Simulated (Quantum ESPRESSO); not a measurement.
# Magnetic state of CrI2 from several starts, part 2 of 3

Wanted: the moments of CrI2 and the energy of each order that was tried.

Quantum ESPRESSO 7.5; PBEsol with U = 3.5 eV on Cr d (ortho-atomic projectors); plane waves with GBRV 1.5 PBEsol potentials, no spin-orbit coupling.

So far, absolute magnetization (μB): step 2 (run 1 (ferro +)) 4.45.

**3. Start 2: antiferro q=(1/2,1/2,0) +−**

This order needs a doubled cell of 6 atoms. The wavevector q is in fractions of the reciprocal vectors of the crystal's primitive cell, as the cells of these inputs are built from it; moments change sign between cells as cos(2π q·R).

Input file pw.in:

```
&CONTROL
  calculation = 'scf'
  prefix = 'pwscf'
  outdir = './tmp'
  pseudo_dir = './pseudo'
  disk_io = 'nowf'
/
&SYSTEM
  ibrav = 0
  nat = 6
  ntyp = 3
  ecutwfc = 40
  ecutrho = 280
  nbnd = 38
  occupations = 'smearing'
  smearing = 'fd'
  degauss = 0.00367493
  nspin = 2
  starting_magnetization(1) = 0.2143
  starting_magnetization(2) = -0.2143
  starting_magnetization(3) = 0
/
&ELECTRONS
  conv_thr = 1.2d-08
  electron_maxstep = 150
  mixing_beta = 0.3
/
ATOMIC_SPECIES
Cr1    51.9961 cr_pbesol_v1.5.uspp.F.UPF
Cr2    51.9961 cr_pbesol_v1.5.uspp.F.UPF
I     126.9045 i_pbesol_v1.uspp.F.UPF
CELL_PARAMETERS bohr
  14.8738529132   -7.4586847632    0.0000000000
  14.8738529132    0.0000000000    0.0000000000
  -6.5620645191    0.0000000000   13.8212603440
ATOMIC_POSITIONS crystal
Cr1     0.0000000000    0.0000000000    0.0000000000
Cr2     0.5000000000    0.0000000000    0.0000000000
I       0.0000000000    0.2763630000    0.7767380000
I       0.5000000000    0.2763630000    0.7767380000
I       0.0000000000    0.7236370000    0.2232620000
I       0.5000000000    0.7236370000    0.2232620000
K_POINTS automatic
3 6 6 0 0 0
HUBBARD {ortho-atomic}
U Cr1-3d 3.5000
U Cr2-3d 3.5000
```

The run is started by

```bash
> OMP_NUM_THREADS=1 mpirun -n 4 pw.x -nk 4 -in pw.in > pw.out
```

Output:

```text
[banner, memory and clock lines left out]
Program PWSCF v.7.5 starts

     Message from routine setup:
     using ibrav=0 with symmetry is DISCOURAGED, use correct ibrav instead

     bravais-lattice index     =            0
     lattice parameter (alat)  =      16.6392  a.u.
     unit-cell volume          =    1533.3221 (a.u.)^3
     number of atoms/cell      =            6
     number of atomic types    =            3
     number of electrons       =        56.00
     number of Kohn-Sham states=           38
     kinetic-energy cutoff     =      40.0000  Ry
     charge density cutoff     =     280.0000  Ry
     scf convergence threshold =      1.2E-08
     mixing beta               =       0.3000
     number of iterations used =            8  plain     mixing
     Exchange-correlation= SLA  PW   PSX  PSC
                           (   1   4  10   8   0   0   0)
     Hubbard projectors: ortho-atomic
     Hubbard parameters of DFT+U (Dudarev formulation) in eV:
     U(Cr1-3d) =  3.5000
     U(Cr2-3d) =  3.5000

     Internal variables: lda_plus_u =T, lda_plus_u_kind = 0

     Internal variables: orbital_resolved =F, hub_pot_fix =F, apply_U = F

     celldm(1)=  16.639215  celldm(2)=   0.000000  celldm(3)=   0.000000
     celldm(4)=   0.000000  celldm(5)=   0.000000  celldm(6)=   0.000000

     crystal axes: (cart. coord. in units of alat)
               a(1) = (   0.893904  -0.448259   0.000000 )
               a(2) = (   0.893904   0.000000   0.000000 )
               a(3) = (  -0.394373   0.000000   0.830644 )

     reciprocal axes: (cart. coord. in units 2 pi/alat)
               b(1) = (  0.000000 -2.230851  0.000000 )
               b(2) = (  1.118689  2.230851  0.531132 )
               b(3) = ( -0.000000  0.000000  1.203886 )

     PseudoPot. # 1 for Cr read from file:
     cr_pbesol_v1.5.uspp.F.UPF
     Pseudo is Ultrasoft + core correction, Zval = 14.0

     PseudoPot. # 2 for Cr read from file:
     cr_pbesol_v1.5.uspp.F.UPF
     Pseudo is Ultrasoft + core correction, Zval = 14.0

     PseudoPot. # 3 for I  read from file:
     i_pbesol_v1.uspp.F.UPF
     Pseudo is Ultrasoft + core correction, Zval =  7.0

     atomic species   valence    mass     pseudopotential
     Cr1              14.00    51.99610     Cr( 1.00)
     Cr2              14.00    51.99610     Cr( 1.00)
     I                 7.00   126.90450     I ( 1.00)

     Starting magnetic structure
     atomic species   magnetization
     Cr1             0.214
     Cr2            -0.214
     I               0.000

      4 Sym. Ops., with inversion, found

   Cartesian axes

     site n.     atom                  positions (alat units)
         1        Cr1    tau(   1) = (   0.0000000   0.0000000   0.0000000  )
         2        Cr2    tau(   2) = (   0.4469518  -0.2241297   0.0000000  )
         3        I      tau(   3) = (  -0.0592830   0.0000000   0.6451926  )
         4        I      tau(   4) = (   0.3876688  -0.2241297   0.6451926  )
         5        I      tau(   5) = (   0.5588131   0.0000000   0.1854512  )
         6        I      tau(   6) = (   1.0057648  -0.2241297   0.1854512  )

     number of k points=    40  Fermi-Dirac smearing, width (Ry)=  0.0037
                       cart. coord. in units 2pi/alat
        k(    1) = (   0.0000000   0.0000000   0.0000000), wk =   0.0092593
        k(    2) = (   0.0000000   0.0000000   0.2006476), wk =   0.0185185
        k(    3) = (   0.0000000   0.0000000   0.4012952), wk =   0.0185185
        k(    4) = (   0.0000000   0.0000000  -0.6019428), wk =   0.0092593
        k(    5) = (   0.1864482   0.3718085   0.0885219), wk =   0.0370370
        [... 35 further k-points ...]

     Dense  grid:   121315 G-vectors     FFT dimensions: (  90,  80,  81)

     Smooth grid:    52353 G-vectors     FFT dimensions: (  72,  60,  64)

     Check: negative core charge=   -0.000002
     Generating pointlists ...
     new r_m :   0.1286 (alat units)  2.1392 (a.u.) for type    1
     new r_m :   0.1286 (alat units)  2.1392 (a.u.) for type    2
     new r_m :   0.1286 (alat units)  2.1392 (a.u.) for type    3

     Initial potential from superposition of free atoms

     starting charge      53.9996, renormalised to      56.0000

     negative rho (up, down):  1.445E-03 1.445E-03

     STARTING HUBBARD OCCUPATIONS:

     =================== HUBBARD OCCUPATIONS ===================
     ------------------------ ATOM    1 ------------------------
     Tr[ns(  1)] (up, down, total) =   3.40000  0.00000  3.40000
     Atomic magnetic moment for atom   1 =   3.40000
     [... lines left out ...]
     ------------------------ ATOM    2 ------------------------
     Tr[ns(  2)] (up, down, total) =   0.00000  3.40000  3.40000
     Atomic magnetic moment for atom   2 =  -3.40000
     [... lines left out ...]
     Number of occupied Hubbard levels =    6.8000

     Atomic wfc used for Hubbard projectors are orthogonalized

     Starting wfcs are   36 randomized atomic wfcs +    2 random wfcs

     Self-consistent Calculation

     iteration #  1     ecut=    40.00 Ry     beta= 0.30
     Davidson diagonalization with overlap
     ethr =  1.00E-02,  avg # of iterations =  4.4

     =================== HUBBARD OCCUPATIONS ===================
     ------------------------ ATOM    1 ------------------------
     Tr[ns(  1)] (up, down, total) =   4.32269  0.25260  4.57529
     Atomic magnetic moment for atom   1 =   4.07009
     [... lines left out ...]
     ------------------------ ATOM    2 ------------------------
     Tr[ns(  2)] (up, down, total) =   0.25260  4.32290  4.57550
     Atomic magnetic moment for atom   2 =  -4.07030
     [... lines left out ...]
     Number of occupied Hubbard levels =    9.1508

     Threshold (ethr) on eigenvalues was too large:
     Diagonalizing with lowered threshold

     Davidson diagonalization with overlap
     ethr =  6.99E-04,  avg # of iterations =  2.0

     negative rho (up, down):  1.420E-03 1.420E-03

     total energy              =    -611.13724406 Ry
     estimated scf accuracy    <       0.42944384 Ry

     total magnetization       =    -0.00 Bohr mag/cell
     absolute magnetization    =     8.76 Bohr mag/cell

     iteration #  2     ecut=    40.00 Ry     beta= 0.30
     Davidson diagonalization with overlap
     ethr =  7.67E-04,  avg # of iterations =  2.0

     negative rho (up, down):  1.709E-03 1.709E-03

     total energy              =    -611.20269647 Ry
     estimated scf accuracy    <       0.08632437 Ry

     total magnetization       =     0.00 Bohr mag/cell
     absolute magnetization    =     8.57 Bohr mag/cell

     [... further iterations left out ...]

     iteration # 11     ecut=    40.00 Ry     beta= 0.30
     Davidson diagonalization with overlap
     ethr =  3.17E-10,  avg # of iterations =  3.6

     negative rho (up, down):  4.133E-03 4.133E-03

     total energy              =    -611.23674138 Ry
     estimated scf accuracy    <       0.00000002 Ry

     total magnetization       =    -0.00 Bohr mag/cell
     absolute magnetization    =     8.90 Bohr mag/cell

     iteration # 12     ecut=    40.00 Ry     beta= 0.30
     Davidson diagonalization with overlap
     ethr =  4.37E-11,  avg # of iterations =  3.4

     negative rho (up, down):  4.133E-03 4.133E-03

     Magnetic moment per site  (integrated on atomic sphere of radius R)
     atom   1 (R=0.129)  charge= 12.3906  magn=  3.7592
     atom   2 (R=0.129)  charge= 12.3906  magn= -3.7592
     atom   3 (R=0.129)  charge=  4.1799  magn=  0.0827
     atom   4 (R=0.129)  charge=  4.1799  magn= -0.0827
     atom   5 (R=0.129)  charge=  4.1799  magn=  0.0827
     atom   6 (R=0.129)  charge=  4.1799  magn= -0.0827

     End of self-consistent calculation

     =================== HUBBARD OCCUPATIONS ===================
     ------------------------ ATOM    1 ------------------------
     Tr[ns(  1)] (up, down, total) =   4.28411  0.21420  4.49831
     Atomic magnetic moment for atom   1 =   4.06992
     [... lines left out ...]
     ------------------------ ATOM    2 ------------------------
     Tr[ns(  2)] (up, down, total) =   0.21420  4.28412  4.49832
     Atomic magnetic moment for atom   2 =  -4.06992
     [... lines left out ...]
     Number of occupied Hubbard levels =    8.9966

     [... lines left out ...]
     the Fermi energy is     4.0234 ev

!    total energy              =    -611.23674164 Ry
     estimated scf accuracy    <          3.4E-09 Ry
     smearing contrib. (-TS)   =      -0.00000000 Ry
     internal energy E=F+TS    =    -611.23674164 Ry

     The total energy is F=E-TS. E is the sum of the following terms:
     one-electron contribution =    -374.21965595 Ry
     hartree contribution      =     201.25977950 Ry
     xc contribution           =    -236.35098951 Ry
     ewald contribution        =    -202.05509450 Ry
     Hubbard energy            =       0.12921883 Ry

     total magnetization       =    -0.00 Bohr mag/cell
     absolute magnetization    =     8.90 Bohr mag/cell

     convergence has been achieved in  12 iterations
```

It took 2.9 min on 4 MPI ranks of Arm Neoverse V2, shared host; peak memory 1.6 GiB; 12 min of CPU time.

Spin moment in the atom's sphere by atom:

| atom | spin moment in the atom's sphere (μB) |
| --- | --- |
| Cr1 | 3.76 |
| Cr2 | -3.76 |
| I3 | 0.08 |
| I4 | -0.08 |
| I5 | 0.08 |
| I6 | -0.08 |

Numbers from this step:

- smearing term TS: 1.20e-8 eV
- magnetization: 0 μB
- absolute magnetization: 8.899 μB
- final state: antiferromagnetic

**4. Start 3: antiferro q=(0,1/2,0) +−**

The cell is doubled to 6 atoms to hold this order.

Input file pw.in:

```
&CONTROL
  calculation = 'scf'
  prefix = 'pwscf'
  outdir = './tmp'
  pseudo_dir = './pseudo'
  disk_io = 'nowf'
/
&SYSTEM
  ibrav = 0
  nat = 6
  ntyp = 3
  ecutwfc = 40
  ecutrho = 280
  nbnd = 38
  occupations = 'smearing'
  smearing = 'fd'
  degauss = 0.00367493
  nspin = 2
  starting_magnetization(1) = 0.2143
  starting_magnetization(2) = -0.2143
  starting_magnetization(3) = 0
/
&ELECTRONS
  conv_thr = 1.2d-08
  electron_maxstep = 150
  mixing_beta = 0.3
/
ATOMIC_SPECIES
Cr1    51.9961 cr_pbesol_v1.5.uspp.F.UPF
Cr2    51.9961 cr_pbesol_v1.5.uspp.F.UPF
I     126.9045 i_pbesol_v1.uspp.F.UPF
CELL_PARAMETERS bohr
   7.4369264566   -3.7293423816    0.0000000000
  14.8738529132    7.4586847632    0.0000000000
  -6.5620645191    0.0000000000   13.8212603440
ATOMIC_POSITIONS crystal
Cr1     0.0000000000    0.0000000000    0.0000000000
Cr2     0.0000000000    0.5000000000    0.0000000000
I       0.2763630000    0.1381815000    0.7767380000
I       0.2763630000    0.6381815000    0.7767380000
I       0.7236370000    0.3618185000    0.2232620000
I       0.7236370000    0.8618185000    0.2232620000
K_POINTS automatic
6 3 6 0 0 0
HUBBARD {ortho-atomic}
U Cr1-3d 3.5000
U Cr2-3d 3.5000
```

Output:

```text
     [... lines left out ...]
Program PWSCF v.7.5 starts
     [... lines left out ...]
     number of atoms/cell      =            6
     [... lines left out ...]
     number of electrons       =        56.00
     number of Kohn-Sham states=           38
     kinetic-energy cutoff     =      40.0000  Ry
     charge density cutoff     =     280.0000  Ry
     scf convergence threshold =      1.2E-08
     [... lines left out ...]
      2 Sym. Ops., with inversion, found
     [... lines left out ...]
     number of k points=    56  Fermi-Dirac smearing, width (Ry)=  0.0037
     [... lines left out ...]
     iteration # 14     ecut=    40.00 Ry     beta= 0.30
     [... lines left out ...]
     Magnetic moment per site  (integrated on atomic sphere of radius R)
     atom   1 (R=0.257)  charge= 12.3901  magn=  3.7487
     atom   2 (R=0.257)  charge= 12.3901  magn= -3.7487
     atom   3 (R=0.257)  charge=  4.1797  magn=  0.0075
     atom   4 (R=0.257)  charge=  4.1797  magn= -0.0075
     atom   5 (R=0.257)  charge=  4.1797  magn= -0.0075
     atom   6 (R=0.257)  charge=  4.1797  magn=  0.0075
     [... lines left out ...]
     Tr[ns(  1)] (up, down, total) =   4.28403  0.21571  4.49973
     [... lines left out ...]
     Tr[ns(  2)] (up, down, total) =   0.21570  4.28403  4.49973
     [... lines left out ...]
     the Fermi energy is     4.0851 ev
!    total energy              =    -611.23548242 Ry
     estimated scf accuracy    <          2.5E-09 Ry
     smearing contrib. (-TS)   =      -0.00000000 Ry
     [... lines left out ...]
     total magnetization       =     0.00 Bohr mag/cell
     absolute magnetization    =     8.77 Bohr mag/cell
     convergence has been achieved in  14 iterations
```

The job ended after 3.2 min (4 MPI ranks; peak memory 1.4 GiB).

Spin moment in the atom's sphere by atom:

| atom | spin moment in the atom's sphere (μB) |
| --- | --- |
| Cr1 | 3.75 |
| Cr2 | -3.75 |
| I3 | 0.01 |
| I4 | -0.01 |
| I5 | -0.01 |
| I6 | 0.01 |

This step gave:

```
smearing term TS       : 2.40e-8 eV
magnetization          : 0 μB
absolute magnetization : 8.772 μB
final state            : antiferromagnetic
```

**5. Run 4 (no spin polarisation)**

Input file pw.in:

```
&CONTROL
  calculation = 'scf'
  prefix = 'pwscf'
  outdir = './tmp'
  pseudo_dir = './pseudo'
  disk_io = 'nowf'
/
&SYSTEM
  ibrav = 0
  nat = 3
  ntyp = 2
  ecutwfc = 40
  ecutrho = 280
  nbnd = 21
  occupations = 'smearing'
  smearing = 'fd'
  degauss = 0.00367493
/
&ELECTRONS
  conv_thr = 6d-09
  electron_maxstep = 150
  mixing_beta = 0.3
/
ATOMIC_SPECIES
Cr     51.9961 cr_pbesol_v1.5.uspp.F.UPF
I     126.9045 i_pbesol_v1.uspp.F.UPF
CELL_PARAMETERS bohr
   7.4369264566   -3.7293423816    0.0000000000
   7.4369264566    3.7293423816    0.0000000000
  -6.5620645191    0.0000000000   13.8212603440
ATOMIC_POSITIONS crystal
Cr      0.0000000000    0.0000000000    0.0000000000
I       0.2763630000    0.2763630000    0.7767380000
I       0.7236370000    0.7236370000    0.2232620000
K_POINTS automatic
6 6 6 0 0 0
HUBBARD {ortho-atomic}
U Cr-3d 3.5000
```

Output:

```text
     [... lines left out ...]
Program PWSCF v.7.5 starts
     [... lines left out ...]
     number of atoms/cell      =            3
     [... lines left out ...]
     number of electrons       =        28.00
     number of Kohn-Sham states=           21
     kinetic-energy cutoff     =      40.0000  Ry
     charge density cutoff     =     280.0000  Ry
     scf convergence threshold =      6.0E-09
     [... lines left out ...]
      4 Sym. Ops., with inversion, found
     [... lines left out ...]
     number of k points=    68  Fermi-Dirac smearing, width (Ry)=  0.0037
     [... lines left out ...]
     iteration # 34     ecut=    40.00 Ry     beta= 0.30
     [... lines left out ...]
     Tr[ns(  1)] =   4.52552
     [... lines left out ...]
     the Fermi energy is     4.4693 ev
!    total energy              =    -305.36876643 Ry
     estimated scf accuracy    <          3.8E-09 Ry
     smearing contrib. (-TS)   =      -0.00000000 Ry
     [... lines left out ...]
     convergence has been achieved in  34 iterations
```

It took 57 s on 4 MPI ranks; peak memory 0.45 GiB.

Read from the output:

```
smearing term TS : 9.95e-9 eV
final state      : non-magnetic (no spin polarisation)
```

**6. What a mistake does**

As a test, an input with a fault in it is run.

Input file pw.in:

```
&CONTROL
  calculation = 'scf'
  prefix = 'pwscf'
  outdir = './tmp'
  pseudo_dir = './pseudo'
  disk_io = 'nowf'
/
&SYSTEM
  ibrav = 0
  nat = 3
  ntyp = 2
  encut = 500
  ecutwfc = 40
  ecutrho = 280
  nbnd = 23
  occupations = 'smearing'
  smearing = 'fd'
  degauss = 0.00367493
  nspin = 2
  starting_magnetization(1) = 0.2143
  starting_magnetization(2) = 0
/
&ELECTRONS
  conv_thr = 6d-09
  electron_maxstep = 100
  mixing_beta = 0.3
/
ATOMIC_SPECIES
Cr     51.9961 cr_pbesol_v1.5.uspp.F.UPF
I     126.9045 i_pbesol_v1.uspp.F.UPF
CELL_PARAMETERS angstrom
   3.9354520000   -1.9734830000    0.0000000000
   3.9354520000    1.9734830000    0.0000000000
  -3.4724950000    0.0000000000    7.3138960000
ATOMIC_POSITIONS crystal
Cr      0.0000000000    0.0000000000    0.0000000000
I       0.2763630000    0.2763630000    0.7767380000
I       0.7236370000    0.7236370000    0.2232620000
K_POINTS automatic
6 6 6 0 0 0
HUBBARD {ortho-atomic}
U Cr-3d 3.5000
```

Output:

```text
     [... lines left out ...]
Program PWSCF v.7.5 starts
     Error in routine  read_namelists (1):
      bad line in namelist &system: "  encut = 500" (error could be in the previous line)
 %%%%%%%%%%%%%%%%%%%%%%%%%%%%%%%%%%%%%%%%%%%%%%%%%%%%%%%%%%%%%%%%%%%%%%%%%%%%%%
     stopping ...
```

Wall time 0.73 s (4 MPI ranks); peak memory 0.05 GiB.

The input was rejected at the start.

The program's message: “read_namelists (1): bad line in namelist &system: " encut = 500" (error could be in the previous line)”

The fault put into the input: a keyword of another program.

**7. Energies of the orders**

An order is kept where moments of 0.15 μB or more survive with the typed signs; meshes match where a doubled cell samples the same k points as the first cell.

Orders:

| start | final state | typed order kept | energy over the lowest (meV a seeded atom) | largest site moment (μB) | net moment (μB a cell of the first run) | mesh matched | CPU time (s) |
| --- | --- | --- | --- | --- | --- | --- | --- |
| ferro + | ferromagnetic | yes | 2.731 | 3.767 | 4 | yes | 219 |
| antiferro q=(1/2,1/2,0) +- | antiferromagnetic | yes | 0 | 3.759 | 0 | yes | 692.7 |
| antiferro q=(0,1/2,0) +- | antiferromagnetic | yes | 8.566 | 3.749 | 0 | yes | 772.8 |
| no spin polarisation | non-magnetic | - | 3396 | 0 | 0 | yes | 226.4 |

**8. Energy mapping**

E = −Σ J e·e over ordered pairs of unit vectors, so each pair counts twice. As many shells are taken as there are differences of energy, so the couplings are solved for and no residual tests the model; further shells are folded in, and shells whose pairs keep their relative signs in all orders cancel and are not probed. Couplings from the energies:

| pair | distance (Å) | neighbours an atom | J (meV) |
| --- | --- | --- | --- |
| Cr-Cr | 3.947 | 2 | 1.8 |
| Cr-Cr | 4.403 | 4 | -0.3414 |

(Part 2 of 3 ends here.)

[Logs and program files are shortened in this print: banners, set-up blocks, solver, clock and traceback lines can be left out without a mark of their own.]

[Logs are printed without paths, hosts, clocks, repeated set-up lines and the standing remarks that a program may print on its own settings, such as how far it seeks lower states.]

[Hosts, paths, dates, database ids (printed as entryN), source tags and the programs' standing remarks are cut or masked in the printed files.]

[Where a cell is said to come from a database of computed structures, the database is the Materials Project.]
